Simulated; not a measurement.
# Bi2S3 (Bismuthinite): converging the G0W0 gap

How do accuracy and time trade against each other in G0W0 on Bi2S3 (Bismuthinite)?

Program: an electronic-structure code. Level of theory: G0W0 on PBE, plane waves, PAW. Results are calculated unless marked as measured.

**1. Set-up**

The structure is orthorhombic, space group Pnma (No. 62). The conventional cell has a = 11.316 Å, b = 3.971 Å, c = 11.178 Å, α = 90.00°, β = 90.00°, γ = 90.00°. Nearest to Bi lie 6 S at 2.67 to 3.06 Å. Bi has 7 S at 2.59 to 3.32 Å nearest. S has 3 Bi at 2.68 to 2.74 Å nearest. S has 5 Bi at 2.59 to 3.06 Å nearest. Nearest to S lie 5 Bi at 2.67 to 3.32 Å. Farther neighbours and most contacts between anions are not listed.

The cell and positions come from the Crystallography Open Database and are kept as given unless a step says otherwise. Spin-orbit coupling is left out unless a step names it.

**2. 667 empty bands, screening to 70 eV**

Now the one-shot GW correction: screening in the RPA, then the self-energy of the levels asked for. This step takes hard PAW files.

File input.yaml:

```yaml
crystal:
  lattice:
    - [11.316, 0.0, 0.0]
    - [0.0, 3.9709, 0.0]
    - [0.0, 0.0, 11.178]
  atoms:
    - { symbol: Bi, position: [0.48339, 0.25, 0.32581] }
    - { symbol: Bi, position: [0.01661, 0.75, 0.82581] }
    - { symbol: Bi, position: [0.98339, 0.25, 0.17419] }
    - { symbol: Bi, position: [0.51661, 0.75, 0.67419] }
    - { symbol: Bi, position: [0.34069, 0.75, 0.03429] }
    - { symbol: Bi, position: [0.15931, 0.25, 0.53429] }
    - { symbol: Bi, position: [0.84069, 0.75, 0.46571] }
    - { symbol: Bi, position: [0.65931, 0.25, 0.96571] }
    - { symbol: S, position: [0.2854, 0.25, 0.1941] }
    - { symbol: S, position: [0.2146, 0.75, 0.6941] }
    - { symbol: S, position: [0.7854, 0.25, 0.3059] }
    - { symbol: S, position: [0.7146, 0.75, 0.8059] }
    - { symbol: S, position: [0.55, 0.75, 0.1284] }
    - { symbol: S, position: [0.95, 0.25, 0.6284] }
    - { symbol: S, position: [0.05, 0.75, 0.3716] }
    - { symbol: S, position: [0.45, 0.25, 0.8716] }
    - { symbol: S, position: [0.3756, 0.75, 0.4423] }
    - { symbol: S, position: [0.1244, 0.25, 0.9423] }
    - { symbol: S, position: [0.8756, 0.75, 0.0577] }
    - { symbol: S, position: [0.6244, 0.25, 0.5577] }
kpoints:
  mp_grid: { grid: [2, 4, 2] }
hamiltonian:
  xc: pbe
  pseudopotentials: { kind: paw, source: dft }
scf:
  occupations: { method: fixed }
gw:
  n_empty_bands: 667
  ecut_chi: 70.0
  qp_bands: [v4, c4]
  qp_kpoints: band_edges
  screening: { model: contour_deformation }
```

Command:

```
$ dft run input.yaml --threads 16 --pin off --max-ram 82944MiB --backend cuda --events-out ev --progress --plain --runs-dir out --devices 1 --max-vram 78GiB
```

Numbers of over 12 decimals in the logs are rounded to 6 here.

The log of the run:

```text
GPUs: using 1 of 1 available (devices: 1).
Engine: dft, aarch64-unknown-linux-gnu
Pseudopotentials: kind: paw
Pseudopotential: Bi, paw, valence charge 23, recommended cutoff 500 eV (normal), Bi.paw
Pseudopotential: S, paw, valence charge 6, recommended cutoff 510 eV (normal), S.paw
Functional definition: PBE
  parameter kappa = 0.804
  parameter beta = 0.066725
  exchange = pbe_x(kappa = kappa, mu = beta*pi^2/3)
  correlation = pbe_c(beta = beta)
[...]
Crystal: 20 atoms, lattice volume = 502.280 Å³
Basis set: ecut = 510 eV, 13143 PW (Γ)
Bands: 154, of which v1, the nominal top of the filled ones, is band 128 counted from 1 (127 counted from 0)
Symmetry: 8 space group operations
Space group: Pnma (ITA 62), of the structure as read, at distance tolerance 7.9e-5 Å
k-points: 12 of 16
Non-local potential: Bi, projectors of the file, l = 0: 3, l = 1: 3, l = 2: 3, l = 3: 2
Non-local potential: S, projectors of the file, l = 0: 2, l = 1: 2, l = 2: 2
PAW form: soft (Blöchl's): semilocal exchange-correlation on the pseudo side does not see the compensation charge
PAW one-centre angular grid: Bi, 590 points (default); XC on 64 Gauss nodes
PAW one-centre angular grid: S, 110 points (default); XC on 64 Gauss nodes
Initial density: superposition of atomic densities (chi_scale 0.1, normalization cell, long waves kept (reshape's long-wave potential 0.02 eV rms))
Initial wavefunctions: pseudopotential atomic-orbital guess
[...]
Functional: x = pbe(κ = 0.804, μ = 0.219515), c = pbe(β = 0.066725)
SCF iter   1: F=—  HF=-139420.289250 eV  |F-HF|=—  |Δ(HF+E_count)|=         —  Δρ=3.10e-2  dr2=5.75e0  ethr=3.10e-3  ⟨swp⟩=5.0  Hψ=5712  notcnv=0  defer=271
preconditioner: auto → Resta (q_TF=auto, 2.438 Å⁻¹)  ε∞=3.0  [insulator: Δε(μ)=1.790 eV  Ē_g=16.375 eV  n_scr=134 (ndim 8)  ℏωp=23.0 eV  f_vac=0.013  ε∞_Penn≈3.0]
SCF iter   2: F=—  HF=-139419.036108 eV  |F-HF|=—  |Δ(HF+E_count)|=    1.25e0  Δρ=1.47e-2  dr2=8.75e-1  ethr=2.25e-3  ⟨swp⟩=2.0  Hψ=2289  notcnv=0  defer=278
SCF iter   3: F=—  HF=-139418.981678 eV  |F-HF|=—  |Δ(HF+E_count)|=   5.44e-2  Δρ=4.94e-3  dr2=1.00e-1  ethr=3.42e-4  ⟨swp⟩=3.0  Hψ=2798  notcnv=0  defer=284
SCF iter   4: F=—  HF=-139419.001301 eV  |F-HF|=—  |Δ(HF+E_count)|=   1.96e-2  Δρ=9.59e-4  dr2=6.40e-3  ethr=3.92e-5  ⟨swp⟩=2.0  Hψ=2088  notcnv=0  defer=284
SCF iter   5: F=—  HF=-139419.004994 eV  |F-HF|=—  |Δ(HF+E_count)|=   3.69e-3  Δρ=4.16e-4  dr2=1.84e-3  ethr=2.50e-6  ⟨swp⟩=2.0  Hψ=2267  notcnv=0  defer=284
SCF iter   6: F=—  HF=-139419.005454 eV  |F-HF|=—  |Δ(HF+E_count)|=   4.60e-4  Δρ=1.99e-4  dr2=3.65e-4  ethr=7.19e-7  ⟨swp⟩=2.0  Hψ=2173  notcnv=0  defer=284
[...]
SCF iter   8: F=—  HF=-139419.005835 eV  |F-HF|=—  |Δ(HF+E_count)|=   4.49e-5  Δρ=2.27e-5  dr2=4.78e-6  ethr=2.20e-8  ⟨swp⟩=2.0  Hψ=2484  notcnv=0  defer=233
SCF iter   9: F=—  HF=-139419.005841 eV  |F-HF|=—  |Δ(HF+E_count)|=   6.34e-6  Δρ=8.15e-6  dr2=3.81e-7  ethr=1.87e-9  ⟨swp⟩=2.0  Hψ=2284  notcnv=0  defer=233
SCF iter  10: F=-139419.005842 eV  HF=-139419.005842 eV  |F-HF|=6.14e-8  |Δ(HF+E_count)|=   6.28e-7  Δρ=2.84e-6  dr2=5.32e-8  ethr=3.91e-11  ⟨swp⟩=11.8  Hψ=9088  notcnv=0
SCF 1 converged in 10 iterations: F = -139419.005842 eV  dr2 = 5.32e-8
  greatest PAW one-centre occupation: 1.000 electrons in one spin orbital (limit 2), on the Bi atom at site 3 (counted from 0), in its partial waves of l = 0
[...]
NSCF: frozen V_eff on 12 k-points
the band table was solved once the SCF had ended and its energy, with any forces and stress, was formed, with the checks that follow a solve (6655 applications of the Hamiltonian). They found nothing against the state; the energy, forces and stress were not computed again (output.eigenvalues in the input reference)
[...]
NSCF: frozen V_eff on 12 k-points
G₀W₀ screening: q 1/12
[... further progress lines ...]
SCF converged after 10 iterations
Free energy (F): -139419.005842 eV
Harris-Foulkes:  -139419.005842 eV  (|F-HF|=6.14e-8)
Internal energy: -139419.005842 eV  (E = F + TS)
E sigma→0 (E₀):  -139419.005842 eV
Fermi energy:    8.495954 eV
--- Per-component energies (eV) ---
  E_band       = -7026.686461
  E_kinetic    = 6083.541285
  E_local      = -52232.968911  (includes V_loc(G=0)·N_el)
[...]
4   132     10.9401    -9.8112    -3.2813   -13.4076  0.7715    11.2566    11.2552  root
     5   125      7.9498   -17.6235     2.2847   -15.2004  0.7316     7.8109     7.8113  root
     5   126      7.9498   -17.6235     2.2847   -15.2004  0.7316     7.8109     7.8113  root
     5   127      8.1357   -17.5827     2.1308   -15.3390  0.7353     8.0224     8.0226  root
     5   128      8.1357   -17.5827     2.1308   -15.3390  0.7353     8.0224     8.0226  root
     5   129     10.5035    -9.9066    -3.1541   -13.3607  0.7746    10.8048    10.8036  root
     5   130     10.5035    -9.9066    -3.1541   -13.3607  0.7746    10.8048    10.8036  root
     5   131     10.8156    -9.7014    -3.2174   -13.2273  0.7722    11.1254    11.1241  root
     5   132     10.8156    -9.7014    -3.2174   -13.2273  0.7722    11.1254    11.1241  root
     6   125      8.2101   -17.3670     1.8729   -15.4192  0.7391     8.1351     8.1353  root
     6   126      8.2101   -17.3670     1.8729   -15.4192  0.7391     8.1351     8.1353  root
     6   127      8.4960   -17.4662     1.9989   -15.3763  0.7371     8.4049     8.4051  root
     6   128      8.4960   -17.4662     1.9989   -15.3763  0.7371     8.4049     8.4051  root
     6   129     10.3026   -10.2429    -3.1920   -13.7624  0.7790    10.6315    10.6301  root
     6   130     10.3026   -10.2429    -3.1920   -13.7624  0.7790    10.6315    10.6301  root
     6   131     10.4795    -9.5238    -3.2103   -13.0164  0.7778    10.7628    10.7618  root
     6   132     10.4795    -9.5238    -3.2103   -13.0164  0.7778    10.7628    10.7618  root
     7   125      8.2497   -17.4087     1.9166   -15.4051  0.7397     8.1626     8.1627  root
     7   126      8.2497   -17.4087     1.9166   -15.4051  0.7397     8.1626     8.1627  root
     7   127      8.3495   -17.6019     2.2555   -15.2262  0.7320     8.2290     8.2293  root
     7   128      8.3495   -17.6019     2.2555   -15.2262  0.7320     8.2290     8.2293  root
     7   129     10.1838    -9.8686    -3.1197   -13.2704  0.7790    10.4669    10.4659  root
     7   130     10.1838    -9.8686    -3.1197   -13.2704  0.7790    10.4669    10.4659  root
     7   131     10.8356    -9.7482    -3.3806   -13.4578  0.7733    11.1663    11.1646  root
[...]
11   125      7.8841   -17.4433     2.2018   -15.1037  0.7331     7.7460     7.7464  root
    11   126      7.8841   -17.4433     2.2018   -15.1037  0.7331     7.7460     7.7464  root
    11   127      7.8841   -17.4433     2.2018   -15.1037  0.7331     7.7460     7.7464  root
    11   128      7.8841   -17.4433     2.2018   -15.1037  0.7331     7.7460     7.7464  root
    11   129     10.7615    -9.6686    -3.2411   -13.2023  0.7736    11.0553    11.0541  root
    11   130     10.7615    -9.6686    -3.2411   -13.2023  0.7736    11.0553    11.0541  root
    11   131     10.7615    -9.6686    -3.2411   -13.2023  0.7736    11.0553    11.0541  root
    11   132     10.7615    -9.6686    -3.2411   -13.2023  0.7736    11.0553    11.0541  root
```

Wall time 50 s (1 × NVIDIA GB200 (shared by 2 runs) with 16 threads of Arm Neoverse V2, shared host); peak memory 5.2 GiB; 2.2 min of CPU time.

In the SCF lines HF is the Harris–Foulkes energy and dr2 the Hartree energy of the density residual, in eV; the loop may stop once dr2 is under the threshold and the program's other checks hold. Hψ counts applications of the Hamiltonian.

This step gave:

* bands summed: 795
* RPA ε∞ on this mesh (eigenvalues): 10.05, 13.35, 13.52
* plane waves in the screening matrix: 685
* q-points in the mesh: 16
* G0W0 gap on the mesh: 1.751 eV
* k of the valence top: -0.5, 0, 0
* k of the conduction bottom: 0, 0, 0
* starting gap on the mesh: 1.460 eV
* Z at the valence top: 0.7371
* Z at the conduction bottom: 0.7815
* least direct G0W0 gap on the computed points: 1.831 eV

The gap on the mesh goes from 1.46 eV to 1.75 eV, a correction of +0.29 eV. Between the two edge states, bare exchange in place of the xc potential would open the gap by 5.22 eV, and correlation takes back 4.93 eV.

**3. 1499 empty bands, screening to 120 eV**

Another rung: the empty bands reach about as high as the screening cutoff, so the two stay in balance.

input.yaml: that of step 2 with these lines changed.

```diff
@@ -34,4 +34,4 @@
 gw:
-  n_empty_bands: 667
-  ecut_chi: 70.0
+  n_empty_bands: 1499
+  ecut_chi: 120.0
   qp_bands: [v4, c4]
```

The log of the run:

```text
GPUs: using 1 of 1 available (devices: 1).
[...]
Crystal: 20 atoms, lattice volume = 502.280 Å³
Basis set: ecut = 510 eV, 13143 PW (Γ)
Bands: 154, of which v1, the nominal top of the filled ones, is band 128 counted from 1 (127 counted from 0)
[... 1 set-up line as in the run before ...]
[...]
k-points: 12 of 16
[...]
SCF iter   1: F=—  HF=-139420.289250 eV  |F-HF|=—  |Δ(HF+E_count)|=         —  Δρ=3.10e-2  dr2=5.75e0  ethr=3.10e-3  ⟨swp⟩=5.0  Hψ=5712  notcnv=0  defer=271
[...]
SCF iter   6: F=—  HF=-139419.005454 eV  |F-HF|=—  |Δ(HF+E_count)|=   4.60e-4  Δρ=1.99e-4  dr2=3.65e-4  ethr=7.19e-7  ⟨swp⟩=2.0  Hψ=2173  notcnv=0  defer=284
[...]
SCF iter   8: F=—  HF=-139419.005835 eV  |F-HF|=—  |Δ(HF+E_count)|=   4.49e-5  Δρ=2.27e-5  dr2=4.78e-6  ethr=2.20e-8  ⟨swp⟩=2.0  Hψ=2484  notcnv=0  defer=233
[...]
SCF iter  10: F=-139419.005842 eV  HF=-139419.005842 eV  |F-HF|=6.14e-8  |Δ(HF+E_count)|=   6.28e-7  Δρ=2.84e-6  dr2=5.32e-8  ethr=3.91e-11  ⟨swp⟩=11.8  Hψ=9088  notcnv=0
SCF 1 converged in 10 iterations: F = -139419.005842 eV  dr2 = 5.32e-8
[...]
NSCF: frozen V_eff on 12 k-points
[...]
G₀W₀ screening: q 1/12
[... further progress lines ...]
SCF converged after 10 iterations
Free energy (F): -139419.005842 eV
[...]
Internal energy: -139419.005842 eV  (E = F + TS)
E sigma→0 (E₀):  -139419.005842 eV
Fermi energy:    8.495954 eV
[...]
4   132     10.9401    -9.8112    -3.5220   -13.4076  0.7691    11.0145    11.0144  root
     5   125      7.9498   -17.6235     2.0264   -15.2004  0.7276     7.5497     7.5530  root
     5   126      7.9498   -17.6235     2.0264   -15.2004  0.7276     7.5497     7.5530  root
     5   127      8.1357   -17.5827     1.8670   -15.3390  0.7313     7.7562     7.7589  root
     5   128      8.1357   -17.5827     1.8670   -15.3390  0.7313     7.7562     7.7589  root
     5   129     10.5035    -9.9066    -3.3888   -13.3607  0.7722    10.5690    10.5689  root
     5   130     10.5035    -9.9066    -3.3888   -13.3607  0.7722    10.5690    10.5689  root
     5   131     10.8156    -9.7014    -3.4517   -13.2273  0.7699    10.8899    10.8898  root
[...]
11   129     10.7615    -9.6686    -3.4732   -13.2023  0.7712    10.8221    10.8220  root
    11   130     10.7615    -9.6686    -3.4732   -13.2023  0.7712    10.8221    10.8220  root
    11   131     10.7615    -9.6686    -3.4732   -13.2023  0.7712    10.8221    10.8220  root
    11   132     10.7615    -9.6686    -3.4732   -13.2023  0.7712    10.8221    10.8220  root
```

Wall time 2.7 min (1 × NVIDIA GB200 (shared by 2 runs) with 16 threads); peak memory 10 GiB; 7 min of CPU time.

Numbers from this step:

```yaml
bands_summed: 1627
rpa_eps_infinity_on_this_mesh_eigenvalues: 10.02, 13.28, 13.45
plane_waves_in_the_screening_matrix: 1525
q_points_in_the_mesh: 16
g0w0_gap_on_the_mesh: 1.795 eV
k_of_the_valence_top: -0.5, 0, 0
k_of_the_conduction_bottom: 0, 0, 0
starting_gap_on_the_mesh: 1.460 eV
z_at_the_valence_top: 0.7330
z_at_the_conduction_bottom: 0.7794
least_direct_g0w0_gap_on_the_computed_points: 1.880 eV
```

Against the run with 2×4×2 mesh, 667 empty bands, screening to 70 eV, hard PAW files, the gap moves by +0.04 eV.

**4. 2987 empty bands, screening to 190 eV**

input.yaml: that of step 3 with these lines changed.

```diff
@@ -34,4 +34,4 @@
 gw:
-  n_empty_bands: 1499
-  ecut_chi: 120.0
+  n_empty_bands: 2987
+  ecut_chi: 190.0
   qp_bands: [v4, c4]
```

The log of the run:

```text
GPUs: using 1 of 1 available (devices: 1).
[...]
Crystal: 20 atoms, lattice volume = 502.280 Å³
Basis set: ecut = 510 eV, 13143 PW (Γ)
Bands: 154, of which v1, the nominal top of the filled ones, is band 128 counted from 1 (127 counted from 0)
[... 1 set-up line as in the run before ...]
[...]
k-points: 12 of 16
[...]
5   131     10.8156    -9.7014    -3.5745   -13.2273  0.7691    10.7670    10.7670  root
[...]
11   129     10.7615    -9.6686    -3.5966   -13.2023  0.7705    10.6986    10.6986  root
    11   130     10.7615    -9.6686    -3.5966   -13.2023  0.7705    10.6986    10.6986  root
    11   131     10.7615    -9.6686    -3.5966   -13.2023  0.7705    10.6986    10.6986  root
    11   132     10.7615    -9.6686    -3.5966   -13.2023  0.7705    10.6986    10.6986  root
[key lines of the parts left out:]
SCF converged after 10 iterations
Free energy (F): -139419.005842 eV
Fermi energy:    8.495954 eV
```

Elapsed: 6.6 min, on 1 × NVIDIA GB200 (shared by 2 runs) with 16 threads; peak memory 25 GiB; 15 min of CPU time.

This step gave:

```yaml
bands_summed: 3115
rpa_eps_infinity_on_this_mesh_eigenvalues: 10.01, 13.27, 13.44
plane_waves_in_the_screening_matrix: 3021
g0w0_gap_on_the_mesh: 1.838 eV
k_of_the_valence_top: -0.5, 0, 0
k_of_the_conduction_bottom: 0, 0, 0
starting_gap_on_the_mesh: 1.460 eV
least_direct_g0w0_gap_on_the_computed_points: 1.925 eV
```

Against the run with 2×4×2 mesh, 1499 empty bands, screening to 120 eV, hard PAW files, the gap moves by +0.04 eV.

**5. Changing the k mesh: 2×6×2 mesh, 667 empty bands, screening to 70 eV, hard PAW files**

A second mesh at equal bands and cutoff isolates the sampling error. Bands and cutoff differ from the step before, so it is read against an earlier run that matches them.

input.yaml: that of step 4 with these lines changed.

```diff
@@ -27,3 +27,3 @@
 kpoints:
-  mp_grid: { grid: [2, 4, 2] }
+  mp_grid: { grid: [2, 6, 2] }
 hamiltonian:
@@ -34,4 +34,4 @@
 gw:
-  n_empty_bands: 2987
-  ecut_chi: 190.0
+  n_empty_bands: 667
+  ecut_chi: 70.0
   qp_bands: [v4, c4]
```

The log of the run:

```text
GPUs: using 1 of 1 available (devices: 1).
[...]
Crystal: 20 atoms, lattice volume = 502.280 Å³
Basis set: ecut = 510 eV, 13143 PW (Γ)
Bands: 154, of which v1, the nominal top of the filled ones, is band 128 counted from 1 (127 counted from 0)
[... 1 set-up line as in the run before ...]
[...]
k-points: 16 of 24
[...]
9   131     10.8370    -9.8016    -3.3296   -13.4591  0.7751    11.1665    11.1649  root
[...]
15   129     10.7617    -9.6697    -3.2386   -13.2020  0.7739    11.0567    11.0555  root
    15   130     10.7617    -9.6697    -3.2386   -13.2020  0.7739    11.0567    11.0555  root
    15   131     10.7617    -9.6697    -3.2386   -13.2020  0.7739    11.0567    11.0555  root
    15   132     10.7617    -9.6697    -3.2386   -13.2020  0.7739    11.0567    11.0555  root
[key lines of the parts left out:]
SCF converged after 10 iterations
Free energy (F): -139418.983762 eV
Fermi energy:    8.497102 eV
```

Wall time 68 s (1 × NVIDIA GB200 (shared by 2 runs) with 16 threads); peak memory 6.6 GiB.

This step gave:

| Property | Result |
| --- | --- |
| bands summed | 795 |
| RPA ε∞ on this mesh (eigenvalues) | 10.03, 13.63, 13.68 |
| plane waves in the screening matrix | 685 |
| G0W0 gap on the mesh | 1.751 eV |
| k of the valence top | -0.5, 0, 0 |
| k of the conduction bottom | 0, 0, 0 |
| starting gap on the mesh | 1.460 eV |
| least direct G0W0 gap on the computed points | 1.831 eV |

Against the run with 2×4×2 mesh, 667 empty bands, screening to 70 eV, hard PAW files, the gap moves by −0.0004 eV.

**6. The runs together**

Times are wall times on 1 × NVIDIA GB200 (shared by 2 runs) with 16 threads of Arm Neoverse V2, shared host, good to a factor of about two.

| mesh | files | frequency | bands summed | cutoff (eV) | start (eV) | G0W0 (eV) | time | host memory (GiB) |
| --- | --- | --- | --- | --- | --- | --- | --- | --- |
| 2×4×2 | hard PAW | contour deformation | 795 | 70 | 1.460 | 1.751 | 50 s | 5.2 |
| 2×4×2 | hard PAW | contour deformation | 1627 | 120 | 1.460 | 1.795 | 2.7 min | 10 |
| 2×4×2 | hard PAW | contour deformation | 3115 | 190 | 1.460 | 1.838 | 6.6 min | 25 |
| 2×6×2 | hard PAW | contour deformation | 795 | 70 | 1.460 | 1.751 | 68 s | 6.6 |

The parts of the quasiparticle energy at the two band edges (eV; QP = start + Σx + Σc − Vxc):

| run | edge | start | Σx | Σc | Vxc | Z | QP |
| --- | --- | --- | --- | --- | --- | --- | --- |
| 795 bands | valence top | 8.50 | -17.47 | 2.00 | -15.38 | 0.74 | 8.41 |
| 795 bands | conduction bottom | 9.96 | -9.66 | -2.93 | -12.80 | 0.78 | 10.16 |
| 1627 bands | valence top | 8.50 | -17.47 | 1.73 | -15.38 | 0.73 | 8.13 |
| 1627 bands | conduction bottom | 9.96 | -9.66 | -3.16 | -12.80 | 0.78 | 9.93 |
| 3115 bands | valence top | 8.50 | -17.47 | 1.57 | -15.38 | 0.73 | 7.98 |
| 3115 bands | conduction bottom | 9.96 | -9.66 | -3.28 | -12.80 | 0.78 | 9.81 |

**7. Outcome**

```
795 bands, 70 eV                    : 1.751 eV
1627 bands, 120 eV                  : 1.795 eV
3115 bands, 190 eV                  : 1.838 eV
estimated limit in bands and cutoff : 1.88 eV
mesh and start                      : 2×4×2, PBE
```

A line in one over the bands through the two highest rungs gives 1.88 eV, +0.05 eV from the top rung; the pair below gives 1.84 eV, so the estimate is still climbing. The rungs stand 0.13 eV (795 bands), 0.09 eV (1627 bands) and 0.05 eV (3115 bands) from it. From 795 to 3115 bands the gap moves by +0.09 eV while the time grows 8.1-fold. Σc changes by −0.43 eV at the valence top and −0.34 eV at the conduction bottom, so the levels themselves move more than the gap between them. On the 2×6×2 mesh in place of 2×4×2 the gap differs by −0.0004 eV, of which −0.0004 eV is already in the start. The cheapest rung within 0.1 eV of this estimate is that with 1627 bands (2.7 min). Gaps are over the mesh's points; an edge off the mesh would be missed. The 2×4×2 mesh is coarse for this cell (its supercell is 16 Å along the shortest edge). The RPA ε∞ on it, from the PBE start, is 10.01, 13.27 and 13.44; such meshes misread the long-range screening, most where the gap is narrow. Where an edge is built on 6p states of lead, bismuth or thallium, scalar-relativistic gaps usually stand too wide, by a few tenths to over one eV. The many-body steps are scalar-relativistic: spin-orbit coupling is not in them.

[Paths, hosts, dates, memory and timing lines, banners, echoed tables and standing remarks are left out of the program output.]

[Logs are printed without paths, hosts, clocks, repeated set-up lines and the standing remarks that a program may print on its own settings, such as how far it seeks lower states.]

[Runs of the session that timed out or met a known fault of the program may be left out.]

[Cells called generated may have been cut or substituted from an entry of the Crystallography Open Database or the Materials Project.]

[Hosts, paths, dates, database ids (printed as entryN), source tags and the programs' standing remarks are cut or masked in the printed files.]
